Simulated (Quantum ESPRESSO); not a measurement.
# Collinear magnetic orders of TiSe2 with Quantum ESPRESSO, part 2 of 2

A self-consistent run ends on one state, which hangs on the start. Several orders of TiSe2 are started in Quantum ESPRESSO and their energies compared.

Quantum ESPRESSO 7.5; LDA with U = 3 eV on Ti d (ortho-atomic projectors); plane waves with GBRV 1.5 LDA potentials, no spin-orbit coupling.

So far: The starting structure; Run 1, typed as ferro +.

## Step 3: Run 2, typed as antiferro q=(0,1/2,1/2) +−

The cell is doubled to 6 atoms to hold this order. The wavevector q is in fractions of the reciprocal vectors of the crystal's primitive cell, as the cells of these inputs are built from it; moments change sign between cells as cos(2π q·R).

Input file pw.in:

```
&CONTROL
  calculation = 'scf'
  prefix = 'pwscf'
  outdir = './tmp'
  pseudo_dir = './pseudo'
  disk_io = 'nowf'
/
&SYSTEM
  ibrav = 0
  nat = 6
  ntyp = 3
  ecutwfc = 40
  ecutrho = 280
  nbnd = 34
  occupations = 'smearing'
  smearing = 'fd'
  degauss = 0.00367493
  nspin = 2
  starting_magnetization(1) = 0.0833
  starting_magnetization(2) = -0.0833
  starting_magnetization(3) = 0
/
&ELECTRONS
  conv_thr = 1.2d-08
  electron_maxstep = 150
  mixing_beta = 0.3
/
ATOMIC_SPECIES
Ti1    47.8670 ti_lda_v1.4.uspp.F.UPF
Ti2    47.8670 ti_lda_v1.4.uspp.F.UPF
Se     78.9710 se_lda_v1.uspp.F.UPF
CELL_PARAMETERS angstrom
   3.5360000000    0.0000000000    0.0000000000
  -3.5360000000    6.1245316556    0.0000000000
  -1.7680000000    3.0622658278    6.0040000000
ATOMIC_POSITIONS crystal
Ti1     0.0000000000    0.0000000000    0.0000000000
Ti2     0.0000000000    0.5000000000    0.0000000000
Se      0.3333333333    0.2057333334    0.2552000000
Se      0.3333333333    0.7057333334    0.2552000000
Se      0.6666666667    0.7942666666    0.7448000000
Se      0.6666666667    0.2942666666    0.7448000000
K_POINTS automatic
6 3 6 0 0 0
HUBBARD {ortho-atomic}
U Ti1-3d 3.0000
U Ti2-3d 3.0000
```

Run with:

```bash
$ OMP_NUM_THREADS=1 mpirun -n 4 pw.x -nk 4 -in pw.in > pw.out
```

The program printed:

```text
[banner, memory and clock lines left out]
Program PWSCF v.7.5 starts

     Message from routine setup:
     using ibrav=0 with symmetry is DISCOURAGED, use correct ibrav instead

     bravais-lattice index     =            0
     lattice parameter (alat)  =       6.6821  a.u.
     unit-cell volume          =     877.4501 (a.u.)^3
     number of atoms/cell      =            6
     number of atomic types    =            3
     number of electrons       =        48.00
     number of Kohn-Sham states=           34
     kinetic-energy cutoff     =      40.0000  Ry
     charge density cutoff     =     280.0000  Ry
     scf convergence threshold =      1.2E-08
     mixing beta               =       0.3000
     number of iterations used =            8  plain     mixing
     Exchange-correlation= SLA  PZ   NOGX NOGC
                           (   1   1   0   0   0   0   0)
     Hubbard projectors: ortho-atomic
     Hubbard parameters of DFT+U (Dudarev formulation) in eV:
     U(Ti1-3d) =  3.0000
     U(Ti2-3d) =  3.0000

     Internal variables: lda_plus_u =T, lda_plus_u_kind = 0

     Internal variables: orbital_resolved =F, hub_pot_fix =F, apply_U = F

     celldm(1)=   6.682072  celldm(2)=   0.000000  celldm(3)=   0.000000
     celldm(4)=   0.000000  celldm(5)=   0.000000  celldm(6)=   0.000000

     crystal axes: (cart. coord. in units of alat)
               a(1) = (   1.000000   0.000000   0.000000 )
               a(2) = (  -1.000000   1.732051   0.000000 )
               a(3) = (  -0.500000   0.866025   1.697964 )

     reciprocal axes: (cart. coord. in units 2 pi/alat)
               b(1) = (  1.000000  0.577350  0.000000 )
               b(2) = (  0.000000  0.577350 -0.294470 )
               b(3) = (  0.000000 -0.000000  0.588941 )

     PseudoPot. # 1 for Ti read from file:
     ti_lda_v1.4.uspp.F.UPF
     Pseudo is Ultrasoft + core correction, Zval = 12.0

     PseudoPot. # 2 for Ti read from file:
     ti_lda_v1.4.uspp.F.UPF
     Pseudo is Ultrasoft + core correction, Zval = 12.0

     PseudoPot. # 3 for Se read from file:
     se_lda_v1.uspp.F.UPF
     Pseudo is Ultrasoft + core correction, Zval =  6.0

     atomic species   valence    mass     pseudopotential
     Ti1              12.00    47.86700     Ti( 1.00)
     Ti2              12.00    47.86700     Ti( 1.00)
     Se                6.00    78.97100     Se( 1.00)

     Starting magnetic structure
     atomic species   magnetization
     Ti1             0.083
     Ti2            -0.083
     Se              0.000

      4 Sym. Ops., with inversion, found

   Cartesian axes

     site n.     atom                  positions (alat units)
         1        Ti1    tau(   1) = (   0.0000000   0.0000000   0.0000000  )
         2        Ti2    tau(   2) = (  -0.5000000   0.8660254   0.0000000  )
         3        Se     tau(   3) = (  -0.0000000   0.5773503   0.4333204  )
         4        Se     tau(   4) = (  -0.5000000   1.4433757   0.4333204  )
         5        Se     tau(   5) = (  -0.5000000   2.0207259   1.2646434  )
         6        Se     tau(   6) = (   0.0000000   1.1547005   1.2646434  )

     number of k points=    34  Fermi-Dirac smearing, width (Ry)=  0.0037
                       cart. coord. in units 2pi/alat
        k(    1) = (   0.0000000   0.0000000   0.0000000), wk =   0.0092593
        k(    2) = (   0.0000000   0.0000000   0.0981568), wk =   0.0185185
        k(    3) = (   0.0000000   0.0000000   0.1963136), wk =   0.0185185
        k(    4) = (   0.0000000   0.0000000  -0.2944704), wk =   0.0092593
        k(    5) = (   0.0000000   0.1924501  -0.0981568), wk =   0.0185185
        [... 29 further k-points ...]

     Dense  grid:    69343 G-vectors     FFT dimensions: (  36,  72,  72)

     Smooth grid:    30071 G-vectors     FFT dimensions: (  27,  54,  54)

     Check: negative core charge=   -0.000002
     Generating pointlists ...
     new r_m :   0.2978 (alat units)  1.9897 (a.u.) for type    1
     new r_m :   0.2978 (alat units)  1.9897 (a.u.) for type    2
     new r_m :   0.2978 (alat units)  1.9897 (a.u.) for type    3

     Initial potential from superposition of free atoms

     starting charge      45.9997, renormalised to      48.0000

     negative rho (up, down):  8.982E-04 8.982E-04

     STARTING HUBBARD OCCUPATIONS:

     =================== HUBBARD OCCUPATIONS ===================
     ------------------------ ATOM    1 ------------------------
     Tr[ns(  1)] (up, down, total) =   1.00000  0.00000  1.00000
     Atomic magnetic moment for atom   1 =   1.00000
     [... lines left out ...]
     ------------------------ ATOM    2 ------------------------
     Tr[ns(  2)] (up, down, total) =   0.00000  1.00000  1.00000
     Atomic magnetic moment for atom   2 =  -1.00000
     [... lines left out ...]
     Number of occupied Hubbard levels =    2.0000

     Atomic wfc used for Hubbard projectors are orthogonalized

     Starting wfcs are   36 randomized atomic wfcs

     Self-consistent Calculation

     iteration #  1     ecut=    40.00 Ry     beta= 0.30
     Davidson diagonalization with overlap
     ethr =  1.00E-02,  avg # of iterations =  2.1

     =================== HUBBARD OCCUPATIONS ===================
     ------------------------ ATOM    1 ------------------------
     Tr[ns(  1)] (up, down, total) =   1.17964  0.80592  1.98557
     Atomic magnetic moment for atom   1 =   0.37372
     [... lines left out ...]
     ------------------------ ATOM    2 ------------------------
     Tr[ns(  2)] (up, down, total) =   0.80613  1.17866  1.98479
     Atomic magnetic moment for atom   2 =  -0.37253
     [... lines left out ...]
     Number of occupied Hubbard levels =    3.9704

     Threshold (ethr) on eigenvalues was too large:
     Diagonalizing with lowered threshold

     Davidson diagonalization with overlap
     ethr =  8.71E-04,  avg # of iterations =  1.4

     negative rho (up, down):  9.005E-04 9.005E-04

     total energy              =    -411.29389405 Ry
     estimated scf accuracy    <       0.46511341 Ry

     total magnetization       =     0.00 Bohr mag/cell
     absolute magnetization    =     0.90 Bohr mag/cell

     iteration #  2     ecut=    40.00 Ry     beta= 0.30
     Davidson diagonalization with overlap
     ethr =  9.69E-04,  avg # of iterations =  2.0

     negative rho (up, down):  8.349E-04 8.350E-04

     total energy              =    -411.31854330 Ry
     estimated scf accuracy    <       0.15145573 Ry

     total magnetization       =     0.00 Bohr mag/cell
     absolute magnetization    =     0.86 Bohr mag/cell

     [... further iterations left out ...]

     iteration # 14     ecut=    40.00 Ry     beta= 0.30
     Davidson diagonalization with overlap
     ethr =  5.40E-10,  avg # of iterations =  2.0

     negative rho (up, down):  7.173E-04 7.175E-04

     total energy              =    -411.35648578 Ry
     estimated scf accuracy    <       0.00000005 Ry

     total magnetization       =     0.00 Bohr mag/cell
     absolute magnetization    =     0.00 Bohr mag/cell

     iteration # 15     ecut=    40.00 Ry     beta= 0.30
     Davidson diagonalization with overlap
     ethr =  1.05E-10,  avg # of iterations =  3.6

     negative rho (up, down):  7.173E-04 7.176E-04

     Magnetic moment per site  (integrated on atomic sphere of radius R)
     atom   1 (R=0.298)  charge=  9.8101  magn=  0.0003
     atom   2 (R=0.298)  charge=  9.8101  magn=  0.0001
     atom   3 (R=0.298)  charge=  3.9125  magn= -0.0000
     atom   4 (R=0.298)  charge=  3.9125  magn= -0.0001
     atom   5 (R=0.298)  charge=  3.9125  magn= -0.0000
     atom   6 (R=0.298)  charge=  3.9125  magn= -0.0001

     End of self-consistent calculation

     =================== HUBBARD OCCUPATIONS ===================
     ------------------------ ATOM    1 ------------------------
     Tr[ns(  1)] (up, down, total) =   1.13496  1.13454  2.26950
     Atomic magnetic moment for atom   1 =   0.00042
     [... lines left out ...]
     ------------------------ ATOM    2 ------------------------
     Tr[ns(  2)] (up, down, total) =   1.13485  1.13465  2.26950
     Atomic magnetic moment for atom   2 =   0.00020
     [... lines left out ...]
     Number of occupied Hubbard levels =    4.5390

     [... lines left out ...]
     the Fermi energy is     7.9741 ev

!    total energy              =    -411.35648580 Ry
     estimated scf accuracy    <       0.00000001 Ry
     smearing contrib. (-TS)   =      -0.00143065 Ry
     internal energy E=F+TS    =    -411.35505515 Ry

     The total energy is F=E-TS. E is the sum of the following terms:
     one-electron contribution =    -155.49702179 Ry
     hartree contribution      =      93.68900511 Ry
     xc contribution           =    -152.86601936 Ry
     ewald contribution        =    -197.04145920 Ry
     Hubbard energy            =       0.36044009 Ry

     total magnetization       =     0.00 Bohr mag/cell
     absolute magnetization    =     0.00 Bohr mag/cell

     convergence has been achieved in  15 iterations
```

The job ended after 51 s (4 MPI ranks of Intel Xeon Platinum 8559C (Emerald Rapids), shared host; peak memory 0.8 GiB).

Spin moment in the atom's sphere by atom:

```
atom  spin moment in the atom's sphere (μB)
 Ti1                                 0.0003
 Ti2                                 0.0001
 Se3                                 0.0000
 Se4                                -0.0001
 Se5                                 0.0000
 Se6                                -0.0001
```

This step gave:

```yaml
smearing_term_ts: 0.01946 eV
magnetization: 0 μB
absolute_magnetization: 0 μB
final_state: non-magnetic
```

## Step 4: Run 3 (antiferro q=(0,0,1/2) +−)

This order needs a doubled cell of 6 atoms.

Input file pw.in:

```
&CONTROL
  calculation = 'scf'
  prefix = 'pwscf'
  outdir = './tmp'
  pseudo_dir = './pseudo'
  disk_io = 'nowf'
/
&SYSTEM
  ibrav = 0
  nat = 6
  ntyp = 3
  ecutwfc = 40
  ecutrho = 280
  nbnd = 34
  occupations = 'smearing'
  smearing = 'fd'
  degauss = 0.00367493
  nspin = 2
  starting_magnetization(1) = 0.0833
  starting_magnetization(2) = -0.0833
  starting_magnetization(3) = 0
/
&ELECTRONS
  conv_thr = 1.2d-08
  electron_maxstep = 150
  mixing_beta = 0.3
/
ATOMIC_SPECIES
Ti1    47.8670 ti_lda_v1.4.uspp.F.UPF
Ti2    47.8670 ti_lda_v1.4.uspp.F.UPF
Se     78.9710 se_lda_v1.uspp.F.UPF
CELL_PARAMETERS angstrom
   3.5360000000    0.0000000000    0.0000000000
  -1.7680000000    3.0622658278    0.0000000000
   0.0000000000    0.0000000000   12.0080000000
ATOMIC_POSITIONS crystal
Ti1     0.0000000000    0.0000000000    0.0000000000
Ti2     0.0000000000    0.0000000000    0.5000000000
Se      0.3333333333    0.6666666667    0.1276000000
Se      0.3333333333    0.6666666667    0.6276000000
Se      0.6666666667    0.3333333333    0.3724000000
Se      0.6666666667    0.3333333333    0.8724000000
K_POINTS automatic
6 6 3 0 0 0
HUBBARD {ortho-atomic}
U Ti1-3d 3.0000
U Ti2-3d 3.0000
```

The program printed:

```text
     [... lines left out ...]
Program PWSCF v.7.5 starts
     [... lines left out ...]
     number of atoms/cell      =            6
     [... lines left out ...]
     number of electrons       =        48.00
     number of Kohn-Sham states=           34
     kinetic-energy cutoff     =      40.0000  Ry
     charge density cutoff     =     280.0000  Ry
     scf convergence threshold =      1.2E-08
     [... lines left out ...]
     12 Sym. Ops., with inversion, found
     [... lines left out ...]
     number of k points=    17  Fermi-Dirac smearing, width (Ry)=  0.0037
     [... lines left out ...]
     iteration # 19     ecut=    40.00 Ry     beta= 0.30
     [... lines left out ...]
     Magnetic moment per site  (integrated on atomic sphere of radius R)
     atom   1 (R=0.298)  charge=  9.8109  magn=  0.0004
     atom   2 (R=0.298)  charge=  9.8104  magn= -0.0005
     atom   3 (R=0.298)  charge=  3.9125  magn= -0.0000
     atom   4 (R=0.298)  charge=  3.9123  magn=  0.0001
     atom   5 (R=0.298)  charge=  3.9123  magn=  0.0001
     atom   6 (R=0.298)  charge=  3.9125  magn= -0.0000
     [... lines left out ...]
     Tr[ns(  1)] (up, down, total) =   1.13502  1.13449  2.26951
     [... lines left out ...]
     Tr[ns(  2)] (up, down, total) =   1.13441  1.13508  2.26949
     [... lines left out ...]
     the Fermi energy is     7.9741 ev
!    total energy              =    -411.35648927 Ry
     estimated scf accuracy    <          8.0E-09 Ry
     smearing contrib. (-TS)   =      -0.00143069 Ry
     [... lines left out ...]
     total magnetization       =    -0.00 Bohr mag/cell
     absolute magnetization    =     0.00 Bohr mag/cell
     convergence has been achieved in  19 iterations
```

It took 39 s on 4 MPI ranks; peak memory 0.71 GiB.

Spin moment in the atom's sphere by atom:

```
atom  spin moment in the atom's sphere (μB)
 Ti1                                 0.0004
 Ti2                                -0.0005
 Se3                                 0.0000
 Se4                                 0.0001
 Se5                                 0.0001
 Se6                                 0.0000
```

This step gave:

* smearing term TS: 0.01947 eV
* magnetization: 0 μB
* absolute magnetization: 0 μB
* final state: non-magnetic

## Step 5: Ranking

An order is kept where moments of 0.15 μB or more survive with the typed signs; meshes match where a doubled cell samples the same k points as the first cell.

Orders:

```
                     start   final state  typed order kept  energy over the lowest (meV a seeded atom)  largest site moment (μB)  net moment (μB a cell of the first run)  mesh matched  CPU time (s)
                   ferro +  non-magnetic                no                                     0.01628                         0                                        0           yes         57.78
antiferro q=(0,1/2,1/2) +-  non-magnetic                no                                      0.0236                         0                                        0           yes         202.4
  antiferro q=(0,0,1/2) +-  non-magnetic                no                                           0                         0                                        0           yes         153.1
```

## Step 6: Occupations of the corrected shells in the lowest state

Occupations of the Hubbard shells:

```
block  type  shell  spin  electrons             occupation numbers
    1   Ti1     3d    up      1.135  0.127 0.143 0.143 0.361 0.361
    1   Ti1     3d  down      1.135  0.127 0.143 0.143 0.361 0.361
    2   Ti2     3d    up      1.134  0.127 0.143 0.143 0.361 0.361
    2   Ti2     3d  down      1.135  0.127 0.143 0.143 0.361 0.361
```

## Step 7: Outcome

```json
{
  "lowest state found": "non-magnetic (from ferro +, antiferro q=(0,1/2,1/2) +- and antiferro q=(0,0,1/2) +-)",
  "largest site moment": "0 μB"
}
```

In words: The lowest state carries no moment, and no start kept one. This is the lowest of 3 collinear or spinless starts, no proof of the ground state.

[Logs and program files are shortened in this print: banners, set-up blocks, solver, clock and traceback lines can be left out without a mark of their own.]

[Logs are printed without paths, hosts, clocks, repeated set-up lines and the standing remarks that a program may print on its own settings, such as how far it seeks lower states.]

[Hosts, paths, dates, database ids (printed as entryN), source tags and the programs' standing remarks are cut or masked in the printed files.]

[Where a cell is said to come from a database of computed structures, the database is the Materials Project.]
